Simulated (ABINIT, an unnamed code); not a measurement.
# ZrS2 (P-3m1): third-order response, part 3 of 3

Which lines does ZrS2 (P-3m1) show in Raman and infrared spectra?

ABINIT 10.8.3; DFT LDA, scalar-relativistic, plane waves, PseudoDojo norm-conserving pseudopotentials.

So far. Step 6 (Linear response at Γ): The acoustic modes at Γ come out as far as 0.3 cm⁻¹ from zero, where they should vanish, a small numerical error; the Born charges miss their sum rule by 0.084 e, too much: mesh or cutoff is short for the field response. Step 7 (Zone-centre analysis): Before neutrality was imposed the Born charges missed it by 0.084 e, so ε₀, the LO modes and the intensities above are not converged in mesh or cutoff.

## Step 8: A second program

The same cell, potentials and cutoff go through another code, on another k mesh. Its k mesh is centred on Γ.

This step: DFT LDA, scalar-relativistic, plane waves, PseudoDojo norm-conserving pseudopotentials (unnamed code).

The input, input.yaml:

```yaml
crystal:
  lattice:
    - [3.5961578999, 0.0, 0.0]
    - [-1.79807895, 3.1143640973, 0.0]
    - [0.0, 0.0, 5.6522425799]
  atoms:
    - { symbol: Zr, position: [0.0, 0.0, 0.0] }
    - { symbol: S, position: [0.6666666667, 0.3333333333, 0.7431318137] }
    - { symbol: S, position: [0.3333333333, 0.6666666667, 0.2568681863] }
kpoints:
  mp_grid: { grid: [12, 12, 6] }
hamiltonian:
  xc: lda
  pseudopotentials: { kind: nc, accuracy: standard }
scf:
  occupations: { method: fixed }
output:
  eigenvalues: true
basis:
  ecutwfc: 789.13
phonons:
  method: dfpt
  dielectric: true
  rigid_motions: translations
  raman: true
```

On the command line:

```
$ dft run input.yaml --threads 16 --pin off --max-ram 32768MiB --backend cpu --events-out ev --progress --plain --runs-dir out
```

The program printed:

```text
Warning: basis.ecutwfc = 789.13 eV is below the records' recommended 952.398519 eV, and the density's cutoff is lower with it unless basis.ecutrho_ratio is high enough to keep the records' density cutoff: compare with a run at a higher cutoff
Engine: dft, aarch64-unknown-linux-gnu
Pseudopotentials: kind: nc
Pseudopotential: Zr, nc, valence charge 12, recommended cutoff 952.398519 eV (normal), Zr.nc.paw (PseudoDojo's, or run here from an input of PseudoDojo's; its table is named by hamiltonian.pseudopotentials.accuracy)
Pseudopotential: S, nc, valence charge 6, recommended cutoff 734.707429 eV (normal), S.nc.paw (PseudoDojo's, or run here from an input of PseudoDojo's; its table is named by hamiltonian.pseudopotentials.accuracy)
Functional definition: SPW92
  exchange = slater_x
  correlation = pw_c
Crystal: 3 atoms, lattice volume = 63.304 Å³
Basis set: ecut = 789.13 eV, 3223 PW (Γ), exchange–correlation on 72×72×108 points (8 copies of the dense FFT grid, shifted against one another)
Bands: 16, of which v1, the nominal top of the filled ones, is band 12 counted from 1 (11 counted from 0)
Symmetry: 12 space group operations
k-points: 242 of 864 (irreducible under 2 space group operations, time reversal used)
Non-local potential: Zr, projectors of the file, l = 0: 2, l = 1: 2, l = 2: 2
Non-local potential: S, projectors of the file, l = 0: 2, l = 1: 2, l = 2: 2
Initial density: superposition of atomic densities (chi_scale 0.1, normalization cell, long waves kept (reshape's long-wave potential 0.04 eV rms))
Initial wavefunctions: pseudopotential atomic-orbital guess
Functional: x = slater, c = lda
SCF iter   1: F=—  HF=-1987.186507 eV  |F-HF|=—  |Δ(HF+E_count)|=         —  Δρ=5.49e-2  dr2=6.69e0  ethr=3.10e-3  ⟨swp⟩=5.3  Hψ=18936  notcnv=0  defer=451
preconditioner: auto → Resta (q_TF=auto, 2.321 Å⁻¹)  ε∞=7.2  [insulator: Δε(μ)=0.113 eV  Ē_g=7.502 eV  n_scr=22 (ndim 8)  ℏωp=18.7 eV  f_vac=0.000  ε∞_Penn≈7.2]
SCF iter   2: F=—  HF=-1985.961923 eV  |F-HF|=—  |Δ(HF+E_count)|=    1.22e0  Δρ=2.24e-2  dr2=7.29e-1  ethr=3.10e-3  ⟨swp⟩=3.3  Hψ=8601  notcnv=0  defer=417
SCF iter   3: F=—  HF=-1985.770745 eV  |F-HF|=—  |Δ(HF+E_count)|=   1.91e-1  Δρ=9.07e-3  dr2=1.16e-1  ethr=3.04e-3  ⟨swp⟩=2.0  Hψ=5610  notcnv=0  defer=428
SCF iter   4: F=—  HF=-1985.742227 eV  |F-HF|=—  |Δ(HF+E_count)|=   2.85e-2  Δρ=2.72e-3  dr2=6.08e-3  ethr=4.82e-4  ⟨swp⟩=2.0  Hψ=5787  notcnv=0  defer=480
SCF iter   5: F=—  HF=-1985.741625 eV  |F-HF|=—  |Δ(HF+E_count)|=   6.02e-4  Δρ=5.33e-4  dr2=1.96e-4  ethr=2.53e-5  ⟨swp⟩=2.4  Hψ=5936  notcnv=0  defer=480
SCF iter   6: F=—  HF=-1985.741709 eV  |F-HF|=—  |Δ(HF+E_count)|=   8.44e-5  Δρ=1.13e-4  dr2=6.61e-6  ethr=8.17e-7  ⟨swp⟩=2.5  Hψ=6645  notcnv=0  defer=469
SCF iter   7: F=—  HF=-1985.741717 eV  |F-HF|=—  |Δ(HF+E_count)|=   7.46e-6  Δρ=2.30e-5  dr2=4.11e-7  ethr=2.76e-8  ⟨swp⟩=2.4  Hψ=6335  notcnv=0  defer=287
SCF iter   8: F=—  HF=-1985.741720 eV  |F-HF|=—  |Δ(HF+E_count)|=   3.01e-6  Δρ=4.54e-6  dr2=1.15e-8  ethr=1.71e-9  ⟨swp⟩=2.3  Hψ=5146  notcnv=0  defer=197
SCF iter   9: F=—  HF=-1985.741720 eV  |F-HF|=—  |Δ(HF+E_count)|=   3.36e-9  Δρ=1.14e-6  dr2=7.40e-10  ethr=4.81e-11  ⟨swp⟩=2.4  Hψ=6009  notcnv=0  defer=197
SCF iter  10: F=-1985.741720 eV  HF=-1985.741720 eV  |F-HF|=1.36e-12  |Δ(HF+E_count)|=  9.48e-11  Δρ=1.33e-7  dr2=7.68e-12  ethr=1.00e-12  ⟨swp⟩=12.9  Hψ=30657  notcnv=0
SCF 1 converged in 10 iterations: F = -1985.741720 eV  dr2 = 7.68e-12
DFPT response loops at Γ: preconditioner auto → Resta (q_TF=auto, 2.321 Å⁻¹)  ε∞=11.4 (no band partly filled); β = 1.00, the filter's whole step (`scf.mixing.beta` (0.50) is not read by the response loops at its default; to damp them type it under 1.00, their step now; it binds the ground state too); Broyden in place of MSR1
── the response to a field inside a basis, on 14×14×8 k-points: an SCF that follows is theirs, and a resumed run solves both again ──
Bands: 13, of which v1, the nominal top of the filled ones, is band 12 counted from 1 (11 counted from 0)
k-points: 420
Initial density: handed on by an earlier stage of this run
Initial wavefunctions: pseudopotential atomic-orbital guess (no wavefunctions were taken with the density)
Eigensolver: Dense (420 Hₖ)
SCF iter   1: F=—  HF=-1985.741191 eV  |F-HF|=—  |Δ(HF+E_count)|=         —  Δρ=1.98e-4  dr2=2.12e-6  ethr=1.00e-1
preconditioner: auto → Resta (q_TF=auto, 2.321 Å⁻¹)  ε∞=9.7  [insulator: Δε(μ)=0.574 eV  Ē_g=6.323 eV  n_scr=22 (ndim 8)  ℏωp=18.7 eV  f_vac=0.004  ε∞_Penn≈9.7]
SCF iter   2: F=—  HF=-1985.741191 eV  |F-HF|=—  |Δ(HF+E_count)|=   2.66e-7  Δρ=1.01e-4  dr2=4.94e-7  ethr=8.82e-9
SCF iter   3: F=—  HF=-1985.741191 eV  |F-HF|=—  |Δ(HF+E_count)|=   1.37e-7  Δρ=7.21e-6  dr2=1.99e-8  ethr=2.06e-9
SCF iter   4: F=—  HF=-1985.741191 eV  |F-HF|=—  |Δ(HF+E_count)|=   2.27e-9  Δρ=1.16e-6  dr2=6.98e-10  ethr=8.29e-11
SCF iter   5: F=-1985.741191 eV  HF=-1985.741191 eV  |F-HF|=6.37e-12  |Δ(HF+E_count)|=  6.59e-11  Δρ=1.79e-7  dr2=2.00e-11  ethr=2.91e-12
SCF 1 converged in 5 iterations: F = -1985.741191 eV  dr2 = 2.00e-11
DFPT response loops at Γ: preconditioner auto → Resta (q_TF=auto, 2.321 Å⁻¹)  ε∞=10.2 (no band partly filled); β = 1.00, the filter's whole step (`scf.mixing.beta` (0.50) is not read by the response loops at its default; to damp them type it under 1.00, their step now; it binds the ground state too); Broyden in place of MSR1
DFPT response loops at Γ: mixed as the last ones told, above
WARN: field response: ε∞ stands inside a basis, on 14×14×8 points; the force constants stand on the 12×12×6 k-mesh, whose period is 13.70 times the interband length at k = (0.0000, 0.0000, 0.0000), direct gap 1.291 eV, under 14: take them and everything formed from them as unconverged, and compare with a denser kpoints.mp_grid
SCF converged after 10 iterations
Free energy (F): -1985.741720 eV
Harris-Foulkes:  -1985.741720 eV  (|F-HF|=1.36e-12)
Internal energy: -1985.741720 eV  (E = F + TS)
E sigma→0 (E₀):  -1985.741720 eV
Fermi energy:    8.119741 eV
--- Per-component energies (eV) ---
  E_band       = -145.493839
  E_kinetic    = 601.132308
  E_local      = -1393.187904  (includes V_loc(G=0)·N_el)
  E_nonlocal   = 227.635958
  E_hartree    = 405.596125
  E_xc         = -444.824422
  E_vxc        = -392.266467  (∫ρ·V_xc dr)
  E_ewald      = -1382.093785
  E_smearing   = -0.000000  (= −TS)
  E_closure    = -0.000000  (closes the sum)
  Σ components = -1985.741720   (vs F -1985.741720, Δ=0.00e0)
--- Band table (eV; the first three rows and the last of 242) ---
  k-point 0: bands = [... 8 lower, 5.0222, 7.8800, 7.8800, 8.1197, 9.4110, 9.4110, 10.0976, 12.7561]
  k-point 1: bands = [... 8 lower, 5.0382, 7.5513, 7.8201, 7.8201, 9.3960, 9.3960, 10.3107, 12.8992]
  k-point 2: bands = [... 8 lower, 5.0713, 6.4829, 7.7042, 7.7042, 9.3652, 9.3652, 10.5139, 13.2062]
  k-point 241: bands = [... 8 lower, 5.4401, 5.4572, 6.0508, 6.5595, 9.9780, 10.2134, 11.4738, 12.9026]
--- Phonons (Γ-DFPT): 4 representative perturbations + reference, on 242 of 864 k-points (Σ response iterations 12) ---
  k mesh reduced under 2 symmetry operations, with k and −k counted as one. Each operation leaves every solved perturbation unchanged. A smaller set is not considered because the run solves the response to a homogeneous field
  ASR residual: 2.113e-4 → 0.000e0 eV/Å²; symmetrization residual: 5.271e-6 eV/Å²
  ASR residual per site (eV/Å²): 2.11e-4 6.89e-5 6.89e-5
  Γ frequencies (cm⁻¹): 0.00 0.00 0.00 165.45 165.45 255.40 255.40 320.91 326.15
  ε∞ (high-frequency dielectric tensor):
       13.170892     0.000000     0.000000
        0.000000    13.170892     0.000000
        0.000000     0.000000     7.474738
  ε⁰ (static dielectric tensor: ions relaxed, cell fixed):
       50.763089    -0.000000     0.000000
       -0.000000    50.763089     0.000000
        0.000000     0.000000     8.433926
  ε⁰ − ε∞ (ionic part):
       37.592198    -0.000000     0.000000
       -0.000000    37.592198     0.000000
        0.000000     0.000000     0.959188
  softest optical mode at Γ: 165.45 cm⁻¹; the repairs (sum rule, projections) moved no ω² at Γ by more than (1.02 cm⁻¹)²
  Born effective charges Z* (e; rows j = field, columns β = displacement):
    site 0:
         7.06034    0.00000    0.00000
         0.00000    7.06034    0.00000
         0.00000    0.00000    2.22316
    site 1:
        -3.53017   -0.00000   -0.00000
        -0.00000   -3.53017   -0.00000
        -0.00000   -0.00000   -1.11158
    site 2:
        -3.53017   -0.00000   -0.00000
        -0.00000   -3.53017   -0.00000
        -0.00000   -0.00000   -1.11158
  Z* charge neutrality: 1.647e-3 e pre-enforcement
  solved inside a basis spanned on kpoints, on 14×14×8 k-points transformed towards the longest dipole: ε∞ is read to err by 5.8e-2, Z* by 6.2e-2 e (field_mesh: kpoints solves on kpoints); Z* is corrected for what the basis lacks
  Raman tensors (in the event stream and the table raman_tensors.tsv): an entry may err by 7.0e-2 Å², one of the second-order susceptibility by 2.2e-19 pm/V (basis, points and sum rule); their sum over the sites missed zero by 7.105e-15 Å² ahead of its enforcement
  optical modes at Γ without the LO–TO term, one row a degenerate level:
      ω (cm⁻¹)  modes    IR ((D/Å)²/amu)  static Raman (Å⁴/amu)  depolarisation
        165.45      2            61.0856                 0.0000               —
        255.40      2             0.0000               182.6595           0.750
        320.91      1             0.0000              3840.8386           0.007
        326.15      1             3.0283                 0.0000               —
  optical modes at Γ + LO–TO along q̂ = [1.0000, 0.0000, 0.0000]:
      ω (cm⁻¹)  modes    IR ((D/Å)²/amu)  static Raman (Å⁴/amu)  depolarisation
        165.45      1            30.5428                 0.0000               —
        255.40      2             0.0000               182.6595           0.750
        320.91      1             0.0000              3840.8386           0.007
        324.82      1            30.5428                 0.0000               —
        326.15      1             3.0283                 0.0000               —
  optical modes at Γ + LO–TO along q̂ = [0.0000, 1.0000, 0.0000]:
      ω (cm⁻¹)  modes    IR ((D/Å)²/amu)  static Raman (Å⁴/amu)  depolarisation
        165.45      1            30.5428                 0.0000               —
        255.40      2             0.0000               182.6595           0.750
        320.91      1             0.0000              3840.8386           0.007
        324.82      1            30.5428                 0.0000               —
        326.15      1             3.0283                 0.0000               —
  optical modes at Γ + LO–TO along q̂ = [0.0000, 0.0000, 1.0000]:
      ω (cm⁻¹)  modes    IR ((D/Å)²/amu)  static Raman (Å⁴/amu)  depolarisation
        165.45      2            61.0856                 0.0000               —
        255.40      2             0.0000               182.6595           0.750
        320.91      1             0.0000              3840.8386           0.007
        346.44      1             3.0283                 0.0000               —
```

Elapsed: 2.4 min, on 16 threads of Arm Neoverse V2, shared host; peak memory 4.5 GiB.

Numbers from this step:

* gap on the k-mesh: 0.4618 eV
* sum-rule residual before enforcement: 2.11e-4 eV/Å²
* miss of the charge sum rule: 0.001647 e
* estimated error of the dielectric tensor: 0.05771
* estimated error of the Born charges: 0.06179 e
* highest optical zone-centre mode (no LO-TO term): 326.1 cm⁻¹
* lowest optical zone-centre mode: 165.4 cm⁻¹
* mean high-frequency dielectric constant: 11.27
* largest Born charge in size (third of the trace): 5.448 e
* mean static dielectric constant: 36.65

Transverse modes. Infrared lines, with heights relative to the strongest:

```csv
position (cm⁻¹),label,"IR intensity ((D/Å)²/amu), degenerate modes summed, relative"
166,Eu,100
255,Eg,0.0
321,A1g,0.0
326,A2u,5.0
```

Activity x (w_L - w)^4 (n + 1)/w, 532 nm, 300 K. Lines of the Raman spectrum (strongest = 100):

```
position (cm⁻¹)  label  Stokes intensity, strongest 100
            166     Eu                              0.0
            255     Eg                              6.7
            321    A1g                              100
            326    A2u                              0.0
```

The log warns that the force constants on this k mesh are to be taken as unconverged.

## Step 9: Side by side: ABINIT PseudoDojo and the unnamed code, PseudoDojo

Worked out from the results:

* root-mean-square difference: 0.86 cm⁻¹
* largest difference: 1.49 cm⁻¹

Frequencies side by side, by row:

| q (reciprocal lattice) | mode | ABINIT PseudoDojo (cm⁻¹) | unnamed code, PseudoDojo (cm⁻¹) |
| --- | --- | --- | --- |
| 0 0 0 | 1 | 0 | 0 |
| 0 0 0 | 2 | 0 | 0 |
| 0 0 0 | 3 | 0 | 0 |
| 0 0 0 | 4 | 164 | 165.4 |
| 0 0 0 | 5 | 164 | 165.4 |
| 0 0 0 | 6 | 255.3 | 255.4 |
| 0 0 0 | 7 | 255.3 | 255.4 |
| 0 0 0 | 8 | 320.9 | 320.9 |
| 0 0 0 | 9 | 326.2 | 326.1 |

The two runs side by side. Further quantities:

```csv
quantity,ABINIT PseudoDojo,"unnamed code, PseudoDojo"
mean ε∞,11.82,11.27
"largest Born charge in size (e; the first before, the second after the charge sum rule)",5.559,5.448
summed Raman activity (Å⁴/amu),3591,4024
```

At the zone centre the largest difference (acoustic modes at Γ apart) is 0.5 % of the highest mode; the summed Raman activity differs by 11 %.

## Step 10: Results

| Quantity | Value |
| --- | --- |
| space group after relaxation | P-3m1 |
| volume per atom | 21.1 Å³ |
| highest optical zone-centre mode (no LO-TO term) | 326.2 cm⁻¹ |
| lowest optical zone-centre mode | 164.0 cm⁻¹ |
| highest mode moved by the LO-TO term (probably not converged in the k mesh) | 346.4 cm⁻¹ |
| mean high-frequency dielectric constant (probably not converged in the k mesh) | 11.8 |
| largest Born charge in size (third of the trace) (probably not converged in the k mesh) | 5.56 e |
| mean static dielectric constant (probably not converged in the k mesh) | 39.1 |
| imaginary optical modes at the zone centre (no q mesh in this session) | none |
| largest difference from the unnamed code, PseudoDojo | 1.49 cm⁻¹ |

In words: The largest Raman activity of ZrS2 (P-3m1) lies at 321 cm⁻¹. At the LDA level the optical modes of ZrS2 (P-3m1) at the zone centre (no LO-TO term) run from 164 to 326 cm⁻¹. Along the directions run, the highest mode that the macroscopic field moves lies at 346 cm⁻¹. Lattice motion raises the mean dielectric constant from 11.82 to 39.12. The Born charges miss their sum rule by 0.084 e, a sign that the k mesh or the cutoff is short for the field response. The Raman intensities rest on static tensors of the transverse modes; green light lies near or above this gap, where resonance changes them. ε∞, the Born charges and what follows from them are probably not converged in the k mesh. ABINIT PseudoDojo and the unnamed code, PseudoDojo differ by 0.9 cm⁻¹ in the root mean square and by 1.5 cm⁻¹ at most, 0.5 % of the highest mode compared (acoustic modes at Γ left out). The mean ε∞ is 11.82 against 11.27: the first is summed on the ground state's k mesh, while the unnamed code refines the mesh of its field response. These are harmonic frequencies at zero temperature: anharmonic shifts and linewidths and thermal expansion are left out. The unnamed code warns that the cutoff lies 17 % under the one recommended for these files; agreement at one cutoff is not convergence. The unnamed code's log warns that force constants on this k mesh are to be taken as unconverged. The structure comes from a database and need not be the phase that is stable at ambient conditions.

[Host names and launcher messages were left out of these logs when they were recorded.]

[Logs are printed without paths, hosts, clocks, repeated set-up lines and the standing remarks that a program may print on its own settings, such as how far it seeks lower states.]

[Hosts, paths, dates, database ids (printed as entryN), source tags and the programs' standing remarks are cut or masked in the printed files.]
